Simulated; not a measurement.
# Angle-resolved view of monolayer H-WTe2, part 3 of 3

How far below the vacuum do the levels of monolayer H-WTe2 lie, and where along the normal do they sit? Spin–orbit coupling is left out of the bands unless a step names it.

DFT, LDA, plane-wave PAW, default files, scalar-relativistic.

So far, gap on the k-mesh (eV): step 2 (the crystal that the slab is cut from) 0.960.

## Step 4: Layer-resolved bands, DOS and potential (continued)

Regions along c: top from 10.6 to 15.1 Å, middle from 8.4 to 10.2 Å.

States with weight above 0.08 nearest the zero at K of the zone, within the window kept, -5.9 to 3.9 eV (levels that the program groups as degenerate share a row):

| E (eV) | weight, total | weight, top | weight, middle |
| --- | --- | --- | --- |
| -4.97 | 1.00 | 0.28 | 0.20 |
| -4.74 | 1.00 | 0.24 | 0.30 |
| -4.04 | 1.00 | 0.26 | 0.28 |
| -3.17 | 1.00 | 0.25 | 0.45 |
| -3.05 | 1.00 | 0.38 | 0.07 |
| -1.71 | 1.00 | 0.26 | 0.37 |
| 0.00 | 1.00 | 0.09 | 0.77 |
| 0.94 | 1.00 | 0.02 | 0.85 |
| 2.31 | 1.00 | 0.24 | 0.46 |
| 2.92 | 1.00 | 0.09 | 0.73 |

States with weight above 0.08 nearest the zero at Γ of the zone, within the window kept, -5.9 to 3.9 eV (levels that the program groups as degenerate share a row):

| E (eV) | weight, total | weight, top | weight, middle |
| --- | --- | --- | --- |
| -5.52 | 1.00 | 0.24 | 0.48 |
| -1.99 | 2.00 | 0.16 | 1.46 |
| -1.72 | 1.00 | 0.32 | 0.19 |
| -1.01 | 2.00 | 0.23 | 1.13 |
| -0.33 | 1.00 | 0.17 | 0.45 |
| 3.11 | 2.00 | 0.58 | 0.53 |
| 3.45 | 2.00 | 0.62 | 0.55 |

States with weight above 0.08 nearest the zero at M of the zone, within the window kept, -5.9 to 3.9 eV (levels that the program groups as degenerate share a row):

| E (eV) | weight, total | weight, top | weight, middle |
| --- | --- | --- | --- |
| -4.66 | 1.00 | 0.34 | 0.14 |
| -3.59 | 1.00 | 0.22 | 0.49 |
| -2.54 | 1.00 | 0.17 | 0.44 |
| -1.60 | 1.00 | 0.29 | 0.30 |
| -0.89 | 1.00 | 0.14 | 0.58 |
| -0.60 | 1.00 | 0.29 | 0.23 |
| 1.67 | 1.00 | 0.04 | 0.87 |
| 2.00 | 1.00 | 0.03 | 0.86 |
| 3.04 | 1.00 | 0.28 | 0.33 |
| 3.58 | 1.00 | 0.21 | 0.41 |

The largest force component on a free atom is 0.125 eV/Å. The relaxation held a dispersion term that this run leaves out, so the two needn't agree; the term doesn't enter the levels.

## Step 5: Before relaxation

The unrelaxed cell shows how much of the result comes from relaxation.

Input file input.yaml:

```yaml
crystal:
  lattice:
    - [3.561896463, 0.0, 0.0]
    - [-1.780948231, 3.084692822, 0.0]
    - [0.0, 0.0, 18.5910695801]
  atoms:
    - { symbol: Te, position: [0.333333333, 0.666666667, 0.5965805] }
    - { symbol: W, position: [0.0, 0.0, 0.500048685] }
    - { symbol: Te, position: [0.333333333, 0.666666667, 0.4034195] }
kpoints:
  mp_grid: { grid: [12, 12, 1] }
scf:
  occupations: { method: fermi_dirac, width: 0.02 }
  n_extra_bands: 8
hamiltonian:
  xc: lda
  pseudopotentials: { kind: paw }
output:
  forces: true
  write_potential: true
  volumetric_format: []
  efg: { contact_densities: true }
  dos:
    projected: true
    de: 0.05
    e_range: [-30, 12]
    method: { smearing: { sigma: 0.12, scheme: gaussian } }
  eigenstates:
    kpoints:
      - [0.33333333, 0.33333333, 0.0]
      - [0.31666667, 0.31666667, 0.0]
      - [0.3, 0.3, 0.0]
      - [0.28333333, 0.28333333, 0.0]
      - [0.26666667, 0.26666667, 0.0]
      - [0.25, 0.25, 0.0]
      # [... 40 more points ...]
      - [0.36666667, 0.26666667, 0.0]
      - [0.35, 0.3, 0.0]
    e_range: [-8.0, 6.0]
    unfold:
      supercell_matrix: [[1, 0, 0], [0, 1, 0], [0, 0, 1]]
      layers:
        axis: 3
        edges: [0.188262, 0.427577, 0.451734, 0.548266, 0.572423, 0.811738]
```

On the command line:

```bash
> dft run input.yaml --threads 2 --pin off --max-ram 4096MiB --backend cpu --events-out ev --progress --plain --runs-dir out
```

Numbers of over 12 decimals in the logs are rounded to 6 here.

Log:

```text
[...]
Crystal: 3 atoms, lattice volume = 204.267 Å³
Basis set: ecut = 420 eV, 3957 PW (Γ)
Bands: 31, of which v1, the nominal top of the filled ones, is band 23 counted from 1 (22 counted from 0)
Symmetry: 6 space group operations
[...]
k-points: 19 of 144 (time reversal used)
[...]
SCF iter   1: F=—  HF=-23784.315979 eV  |F-HF|=—  |Δ(HF+E_count)|=         —  Δρ=4.14e-3  dr2=2.61e-2  ethr=1.77e-3  ⟨swp⟩=10.3  Hψ=3195  notcnv=0
[...]
SCF iter   8: F=-23784.312613 eV  HF=-23784.312613 eV  |F-HF|=1.07e-8  |Δ(HF+E_count)|=   2.29e-7  Δρ=4.41e-6  dr2=7.93e-8  ethr=2.17e-10  ⟨swp⟩=17.5  Hψ=5004  notcnv=0
SCF 1 converged in 8 iterations: F = -23784.312613 eV  dr2 = 7.93e-8
[...]
SCF converged after 8 iterations
Free energy (F): -23784.312613 eV
[...]
Internal energy: -23784.312613 eV  (E = F + TS)
E sigma→0 (E₀):  -23784.312613 eV
Fermi energy:    1.927888 eV
[...]
--- Forces (eV/Å), atoms counted from 1 ---
  atom   1  Te     0.00000000     0.00000000    -0.43184053
  atom   2  W     -0.00000000     0.00000000    -0.01988814
  atom   3  Te    -0.00000000     0.00000000     0.45175727
  max |Σ_I F_I| component: 2.86e-5 eV/Å
[...]
atom   1  Te V_zz =   -17.833267   η = 0.0000   by run symmetry: allowed
            electrostatic potential = -8639.869148 V   contact ρ = 1462959.569765 e/Å³
  atom   2  W  V_zz =   -20.252994   η = 0.0000   by run symmetry: allowed
            electrostatic potential = -14795.341558 V   contact ρ = 8788609.697185 e/Å³
  atom   3  Te V_zz =   -17.767955   η = 0.0000   by run symmetry: allowed
            electrostatic potential = -8639.866068 V   contact ρ = 1462959.664728 e/Å³
--- Band table (eV; the first three rows and the last of 19) ---
  k-point 0: bands = [... 19 lower, -0.4372, 0.4859, 0.4859, 0.9847, 4.4679, 4.4679, 4.7505, 4.7505, ... 4 higher]
  k-point 1: bands = [... 19 lower, -0.3555, 0.3426, 0.5329, 0.9697, 4.1203, 4.1779, 4.5545, 4.5888, ... 4 higher]
  k-point 2: bands = [... 19 lower, -0.1256, -0.0026, 0.4339, 0.8597, 3.4155, 3.7210, 4.1093, 4.8568, ... 4 higher]
  k-point 18: bands = [... 19 lower, -1.7256, -1.6799, -0.3835, 1.4233, 2.4325, 3.5661, 4.2577, 5.7097, ... 4 higher]
```

Run time: 23 s. Hardware: 2 threads of Arm Neoverse V1, shared host; peak memory 0.56 GiB.

Numbers from this step:

| Item | Value |
| --- | --- |
| free energy | -23784.3126 eV |
| Fermi energy | 1.928 eV |
| symmetry operations | 6 |
| gap on the k-mesh | 1.009 eV |
| share of occupied states in no projected shell | 0.0126 of the occupied states in the window |
| ionisation potential, upper face | 4.999 eV |
| upper vacuum level less the lowest empty level (Kohn–Sham affinity) | 3.99 eV |
| ionisation potential, lower face | 4.999 eV |

A(k,E), total over k along the path and E. Zero: valence-band maximum.

Ten even steps from '0' (0.0 eV⁻¹) to '9' (5.8 eV⁻¹), each cell a mean:
```
000012222211321122210333443100
100000000269896300012233341001
132111002451014443320000002431
223434555300000243332233332122
002332331000000012233322222200
220001000000000000000000000122
000000000000000000000000000000
221000000000000000000000000122
002222223333333321001223222100
000012333345655434554333200000
012221234521112465433221332100
220002112268786201231111122122
000121223420001430001222222100
555532222000000023100000012555
123322120000000002221222222321
320143200000000000244100000013
222112220000000001220222222222
332210012100000121012000100133
000000000122222100000210012200
000000000000000000000012210000
000000000000000000000000000000
000000000000000000000000000000
```
Columns: k along the path (Å⁻¹) from 0 to 2.78; rows upwards: E (eV) from -7.20 to 3.75.

Peaks of A(k,E) at the labelled points: for each region the eleven nearest the zero at most, each over 6 % of that point's highest, and the highest may be left out; weight and spread sum the levels within three half widths or 0.3 eV, so near peaks share levels. Peaks of the spectral function, the first 40 of 74 rows:

| point | weight on | E (eV) | A (1/eV) | weight near the peak | rms spread of levels (eV) |
| --- | --- | --- | --- | --- | --- |
| K | total | -4.94 | 4.384 | 2 | 0.128 |
| K | total | -4.68 | 4.377 | 2 | 0.128 |
| K | total | -4 | 4.108 | 1 | 0 |
| K | total | -3.14 | 7.367 | 2 | 0.023 |
| K | total | -1.82 | 3.99 | 1 | 0 |
| K | total | 0 | 4.02 | 1 | 0 |
| K | total | 1 | 4.033 | 1 | 0 |
| K | total | 2.14 | 4.074 | 1 | 0 |
| K | total | 2.82 | 4.016 | 1 | 0 |
| K | top | -4.94 | 1.227 | 0.531 | 0.128 |
| K | top | -4.68 | 1.099 | 0.531 | 0.128 |
| K | top | -4 | 1.12 | 0.272 | 0 |
| K | top | -3.12 | 2.33 | 0.626 | 0.022 |
| K | top | -1.82 | 1.023 | 0.257 | 0 |
| K | top | 0 | 0.377 | 0.093 | 0 |
| K | top | 2.14 | 0.964 | 0.24 | 0 |
| K | top | 2.82 | 0.397 | 0.096 | 0 |
| K | middle | -4.94 | 0.857 | 0.477 | 0.125 |
| K | middle | -4.68 | 1.238 | 0.477 | 0.125 |
| K | middle | -4 | 1.088 | 0.264 | 0 |
| K | middle | -3.14 | 2.028 | 0.526 | 0.015 |
| K | middle | -1.82 | 1.452 | 0.364 | 0 |
| K | middle | 0 | 3.076 | 0.767 | 0 |
| K | middle | 1 | 3.429 | 0.855 | 0 |
| K | middle | 2.14 | 1.938 | 0.471 | 0 |
| K | middle | 2.82 | 2.872 | 0.721 | 0 |
| Γ | total | -5.52 | 3.99 | 1 | 0 |
| Γ | total | -1.86 | 11.92 | 3 | 0.002 |
| Γ | total | -0.94 | 8.152 | 2 | 0 |
| Γ | total | -0.44 | 4.22 | 1 | 0 |
| Γ | total | 3.04 | 8.601 | 4 | 0.141 |
| Γ | total | 3.32 | 8.632 | 4 | 0.141 |
| Γ | top | -5.52 | 0.929 | 0.233 | 0 |
| Γ | top | -1.86 | 1.891 | 0.478 | 0.002 |
| Γ | top | -0.94 | 0.972 | 0.236 | 0 |
| Γ | top | -0.44 | 0.686 | 0.164 | 0 |
| Γ | top | 3.04 | 2.522 | 1.227 | 0.141 |
| Γ | top | 3.32 | 2.759 | 1.227 | 0.141 |
| Γ | middle | -5.52 | 1.942 | 0.487 | 0 |
| Γ | middle | -1.86 | 6.508 | 1.634 | 0.002 |

Maxima picked by a test of local sharpness, so broad peaks and shoulders can be missing; peaks within 0.45 eV of a curve's cut are left out. Valence peaks, by row:

| photon energy (eV) | binding energy (eV) | height (% of the maximum within 13 eV) | main shell | its share (%) |
| --- | --- | --- | --- | --- |
| 21.2 | 10.7 | 15.08 | W 5d | 90.92 |
| 21.2 | 5.145 | 25.89 | W 5d | 51.07 |
| 21.2 | 4.595 | 48.56 | W 5d | 58.6 |
| 21.2 | 3.545 | 55.24 | W 5d | 63.41 |
| 21.2 | 2.495 | 64.98 | W 5d | 73.95 |
| 21.2 | 1.545 | 100 | W 5d | 69.52 |
| 21.2 | 0.5454 | 96.79 | W 5d | 86.67 |
| 40.8 | 10.7 | 20 | W 5d | 76.65 |
| 40.8 | 4.595 | 41.78 | W 5d | 75.97 |
| 40.8 | 3.545 | 49.32 | W 5d | 79.24 |
| 40.8 | 2.495 | 61.98 | W 5d | 86.5 |
| 40.8 | 1.545 | 92.71 | W 5d | 83.65 |
| 40.8 | 0.5454 | 100 | W 5d | 93.58 |
| 1487 | 10.8 | 59.54 | Te 5s | 79.93 |
| 1487 | 5.145 | 30.82 | Te 5p | 54.31 |
| 1487 | 4.595 | 52.51 | Te 5p | 50.82 |
| 1487 | 3.595 | 59.99 | W 5d | 46.88 |
| 1487 | 2.495 | 62.83 | W 5d | 62.41 |
| 1487 | 1.545 | 100 | W 5d | 56.73 |
| 1487 | 0.5454 | 86.74 | W 5d | 78.91 |
| 9252 | 10.85 | 100 | Te 5s | 92.21 |
| 9252 | 5.145 | 30.17 | Te 5p | 56.79 |
| 9252 | 4.595 | 45.61 | Te 5p | 59.9 |
| 9252 | 3.595 | 52.72 | Te 5p | 53.09 |
| 9252 | 2.495 | 47.25 | Te 5p | 48.67 |
| 9252 | 1.545 | 78.88 | Te 5p | 52.43 |
| 9252 | 0.5454 | 58.68 | W 5d | 66.35 |

From the valence-band maximum. The planar mean, electrostatic potential by z:

| z (Å) | planar mean, electrostatic potential (eV) |
| --- | --- |
| 0.0 | 5.00 |
| 0.5 | 5.00 |
| 1.0 | 5.00 |
| 1.5 | 5.00 |
| 2.0 | 5.00 |
| 2.5 | 5.00 |
| 3.0 | 5.00 |
| 3.5 | 5.00 |
| 4.0 | 5.00 |
| 4.5 | 4.98 |
| 5.0 | 4.94 |
| 5.5 | 4.76 |
| 6.0 | 4.00 |
| 6.5 | 0.827 |
| 7.0 | -2.82 |
| 7.5 | 0.344 |
| 8.0 | -3.79 |
| 8.5 | -5.22 |
| 9.0 | -11.3 |
| 9.5 | -12.2 |
| 10.0 | -6.02 |
| 10.5 | -4.36 |
| 11.0 | 0.209 |
| 11.5 | -2.22 |
| 12.0 | -0.279 |
| 12.5 | 3.73 |
| 13.0 | 4.68 |
| 13.5 | 4.92 |
| 14.0 | 4.98 |
| 14.5 | 5.00 |
| 15.0 | 5.00 |
| 15.5 | 5.00 |
| 16.0 | 5.00 |
| 16.5 | 5.00 |
| 17.0 | 5.00 |
| 17.5 | 5.00 |
| 18.0 | 5.00 |

Spectra as before, but with a recipe of its own (widths, and in some runs the light), which changes peak heights and what is resolved: Gaussian 0.3 eV, Lorentzian 0.05 eV plus 0 times the binding energy, unpolarised light, analyser at 54.7°, emission 60° from the normal, Fermi edge at 300 K; some photon energies differ too.

Levels are drawn here with a half width of 0.08 eV, so heights of A(k,E) don't compare between steps with other widths.

Side by side:

| quantity | this run | base run | difference |
| --- | --- | --- | --- |
| ionisation potential, upper face (eV) | 4.9992 | 5.0812 | -0.0820 |
| upper vacuum level less the lowest empty level (Kohn–Sham affinity) (eV) | 3.99 | 4.1368 | -0.147 |
| gap on the k-mesh (eV) | 1.0092 | 0.94438 | 0.0648 |

The two runs differ clearly in the gap on the k-mesh: 1.01 eV against 0.944 eV.

## Step 6: Other settings: scf.lower_state_search = "full"

This step: DFT, LDA, plane-wave PAW, default files, scalar-relativistic; changed: scf.lower_state_search = "full".

Some settings are changed to see whether the read-outs move.

Input file input.yaml:

```yaml
crystal:
  lattice:
    - [3.5618964626, -3.0e-10, 0.0]
    - [-1.7809482311, 3.0846928224, 0.0]
    - [0.0, 0.0, 18.5910695801]
  atoms:
    - { symbol: Te, position: [0.3333333333, 0.6666666667, 0.5945587119] }
    - { symbol: W, position: [0.0, 0.0, 0.5000156656] }
    - { symbol: Te, position: [0.3333333333, 0.6666666667, 0.4054743076] }
kpoints:
  mp_grid: { grid: [12, 12, 1] }
scf:
  occupations: { method: fermi_dirac, width: 0.02 }
  n_extra_bands: 8
  lower_state_search: full
hamiltonian:
  xc: lda
  pseudopotentials: { kind: paw }
output:
  forces: true
  write_potential: true
  volumetric_format: []
  dos:
    projected: true
    de: 0.05
    e_range: [-30, 12]
    method: { smearing: { sigma: 0.12, scheme: gaussian } }
```

Log:

```text
[...]
the run goes by scf.lower_state_search full: where its kind and settings allow, a search for a lower-energy state can add stability tests and further SCF calculations, which can take many times as long as the SCF (see the manual's entry of the key); standard usually adds fewer, off none
[...]
Crystal: 3 atoms, lattice volume = 204.267 Å³
Basis set: ecut = 420 eV, 3957 PW (Γ)
Bands: 31, of which v1, the nominal top of the filled ones, is band 23 counted from 1 (22 counted from 0)
Symmetry: 12 space group operations
[...]
k-points: 19 of 144 (time reversal used)
[...]
SCF iter   1: F=—  HF=-23784.328037 eV  |F-HF|=—  |Δ(HF+E_count)|=         —  Δρ=4.13e-3  dr2=2.63e-2  ethr=1.77e-3  ⟨swp⟩=10.3  Hψ=3219  notcnv=0
[...]
SCF iter   7: F=-23784.325014 eV  HF=-23784.325014 eV  |F-HF|=1.24e-8  |Δ(HF+E_count)|=   4.41e-7  Δρ=2.68e-6  dr2=1.88e-8  ethr=2.17e-10  ⟨swp⟩=19.1  Hψ=4825  notcnv=0
SCF 1 converged in 7 iterations: F = -23784.325014 eV  dr2 = 1.88e-8
[...]
Symmetry: 1 space group operations
k-points: 74 of 144 (time reversal used)
[...]
SCF iter   1: F=—  HF=-23784.325036 eV  |F-HF|=—  |Δ(HF+E_count)|=         —  Δρ=3.31e-6  dr2=2.07e-8  ethr=6.82e-7  ⟨swp⟩=4.2  Hψ=19489  notcnv=0
eigensolver tolerance schedule: the retry pair's looser diagonalisation over-reported the residual by 15171.22 of it (diagonalisation noise at an unbounded share of the residual, at the tolerance the schedule requests for it); recorded, not acted on — ethr = c·dr2/N_el stays at c = 1.0e-1
[...]
SCF iter   2: F=—  HF=-23784.325014 eV  |F-HF|=—  |Δ(HF+E_count)|=   2.26e-5  Δρ=1.81e-6  dr2=1.07e-8  ethr=4.50e-11  ⟨swp⟩=4.9  Hψ=7733  notcnv=0
SCF iter   3: F=-23784.325014 eV  HF=-23784.325014 eV  |F-HF|=1.33e-9  |Δ(HF+E_count)|=   3.71e-9  Δρ=1.04e-6  dr2=5.67e-9  ethr=2.32e-11  ⟨swp⟩=1.0  Hψ=5718  notcnv=0
SCF 2 converged in 3 iterations: F = -23784.325014 eV  dr2 = 5.67e-9
[...]
an SCF from the run's close, with 11 of the crystal's symmetry operations given up (74 k-points in place of 19), reached no lower state that the run goes on to. This is no proof of a minimum
SCF converged after 7 iterations
Free energy (F): -23784.325014 eV
[...]
Internal energy: -23784.325014 eV  (E = F + TS)
E sigma→0 (E₀):  -23784.325014 eV
Fermi energy:    1.826949 eV
[...]
--- Forces (eV/Å), atoms counted from 1 ---
  atom   1  Te    -0.00000000    -0.00000000     0.12451364
  atom   2  W      0.00000000     0.00000000     0.00000000
  atom   3  Te    -0.00000000    -0.00000000    -0.12451364
  max |Σ_I F_I| component: 5.09e-17 eV/Å
--- Band table (eV; the first three rows and the last of 19) ---
  k-point 0: bands = [... 19 lower, -0.3668, 0.3487, 0.3487, 1.0259, 4.4656, 4.4656, 4.8022, 4.8022, ... 4 higher]
  k-point 1: bands = [... 19 lower, -0.5502, 0.2043, 0.4582, 1.0023, 4.1257, 4.2326, 4.5958, 4.5993, ... 4 higher]
  k-point 2: bands = [... 19 lower, -0.3154, -0.1433, 0.4385, 0.8656, 3.4737, 3.7387, 4.1372, 4.8891, ... 4 higher]
  k-point 18: bands = [... 19 lower, -1.8162, -1.6993, -0.3529, 1.3548, 2.2991, 3.6598, 4.2703, 5.8507, ... 4 higher]
```

The job ended after 94 s (2 threads; peak memory 0.78 GiB).

Numbers from this step:

```yaml
free_energy: -23784.3250 eV
fermi_energy: 1.827 eV
symmetry_operations: 12
gap_on_the_k_mesh: 0.9444 eV
share_of_occupied_states_in_no_projected_shell: 0.0128 of the occupied states in the window
ionisation_potential_upper_face: 5.081 eV
upper_vacuum_level_less_the_lowest_empty_level_kohn_sham_affinity: 4.137 eV
ionisation_potential_lower_face: 5.081 eV
```

Maxima picked by a test of local sharpness, so broad peaks and shoulders can be missing; peaks within 0.45 eV of a curve's cut are left out. Valence peaks, by row:

| photon energy (eV) | binding energy (eV) | height (% of the maximum within 13 eV) | main shell | its share (%) |
| --- | --- | --- | --- | --- |
| 21.2 | 10.73 | 10.22 | W 5d | 90.98 |
| 21.2 | 4.578 | 42.98 | W 5d | 65.66 |
| 21.2 | 2.528 | 72.83 | W 5d | 77.79 |
| 21.2 | 1.528 | 92.39 | W 5d | 75.26 |
| 21.2 | 0.6278 | 100 | W 5d | 85.67 |
| 100 | 10.98 | 51.42 | Te 5s | 80.64 |
| 100 | 4.578 | 51.41 | W 5d | 47.63 |
| 100 | 3.578 | 65.2 | W 5d | 49.8 |
| 100 | 2.578 | 77.23 | W 5d | 63.31 |
| 100 | 1.528 | 100 | W 5d | 60.33 |
| 100 | 0.6778 | 99.16 | W 5d | 73.64 |
| 1254 | 10.93 | 45.32 | Te 5s | 77.98 |
| 1254 | 4.578 | 51.68 | Te 5p | 48 |
| 1254 | 3.578 | 65.18 | W 5d | 48.59 |
| 1254 | 2.578 | 77.09 | W 5d | 61.86 |
| 1254 | 1.528 | 100 | W 5d | 58.85 |
| 1254 | 0.6778 | 98.35 | W 5d | 72.42 |
| 1487 | 10.93 | 45.85 | Te 5s | 78.24 |
| 1487 | 4.578 | 51.75 | Te 5p | 48.1 |
| 1487 | 3.578 | 65.26 | W 5d | 48.41 |
| 1487 | 2.578 | 77.06 | W 5d | 61.73 |
| 1487 | 1.528 | 100 | W 5d | 58.7 |
| 1487 | 0.6778 | 98.27 | W 5d | 72.3 |
| 8048 | 10.98 | 86.56 | Te 5s | 89.61 |
| 8048 | 4.578 | 56.82 | Te 5p | 56.91 |
| 8048 | 3.628 | 71.56 | Te 5p | 52.71 |
| 8048 | 2.678 | 75.43 | Te 5p | 49.18 |
| 8048 | 1.478 | 100 | Te 5p | 50.73 |
| 8048 | 0.7278 | 90.23 | W 5d | 57.56 |

Spectra as before, but with a recipe of its own (widths, and in some runs the light), which changes peak heights and what is resolved: Gaussian 0.6 eV, Lorentzian 0.1 eV plus 0.05 times the binding energy, unpolarised light, analyser at 45°, emission 0° from the normal, Fermi edge at 300 K; some photon energies differ too.

The ionisation potential, upper vacuum level less the lowest empty level (Kohn–Sham affinity) and gap on the k-mesh move by 0.00 eV at most against the base run, and the converged energy is the same to the last digits.

## Step 7: Results

| Item | Value |
| --- | --- |
| ionisation potential | 5.08 eV |
| electron affinity (Kohn–Sham) | 4.14 eV |

**Reading.** The valence top of monolayer H-WTe2 lies 5.08 eV below the vacuum and the lowest empty level 4.14 eV. The gap on the path is direct at K. At 21.2 eV the valence spectrum has its highest listed peaks within 10.8 eV at 0.6 eV (W 5d), 1.5 eV (W 5d), 2.6 eV (W 5d), 3.6 eV (W 5d) and 4.6 eV (W 5d). At 1486.7 eV the valence spectrum has its highest listed peaks within 13 eV at 0.6 eV (W 5d), 1.5 eV (W 5d), 2.6 eV (W 5d), 3.6 eV (mixed, Te 5p leading) and 4.6 eV (Te 5p). The shell named is the one with most of the intensity, cross sections included, not always the one with most states there. In the main run, from 1486.7 eV towards hard X-rays the Te 5s share grows by 9 points, as its cross section falls more slowly with photon energy than those of the shells it gains on. With the starting positions, the ionisation potential moves from 5.08 to 5.00 eV. The structure comes from a computed Materials Project entry, not from a measurement. This polytype is metastable: WTe2 sheets take the distorted T′ form. The in-plane lattice is the parent's, not this functional's own, and band edges are sensitive to such strain. Spin–orbit coupling is left out, which matters for the heavy atoms here. The affinity uses the Kohn–Sham gap, which is too small, so the true affinity is lower and the true ionisation potential usually higher.

[Logs are printed without paths, hosts, clocks, repeated set-up lines and the standing remarks that a program may print on its own settings, such as how far it seeks lower states.]

[Hosts, paths, dates, database ids (printed as entryN), source tags and the programs' standing remarks are cut or masked in the printed files.]

[Maps of the electrostatic potential energy from the program leave out the sawtooth potential of an applied field or a dipole correction, so their vacuum need not be flat; work functions include it.]
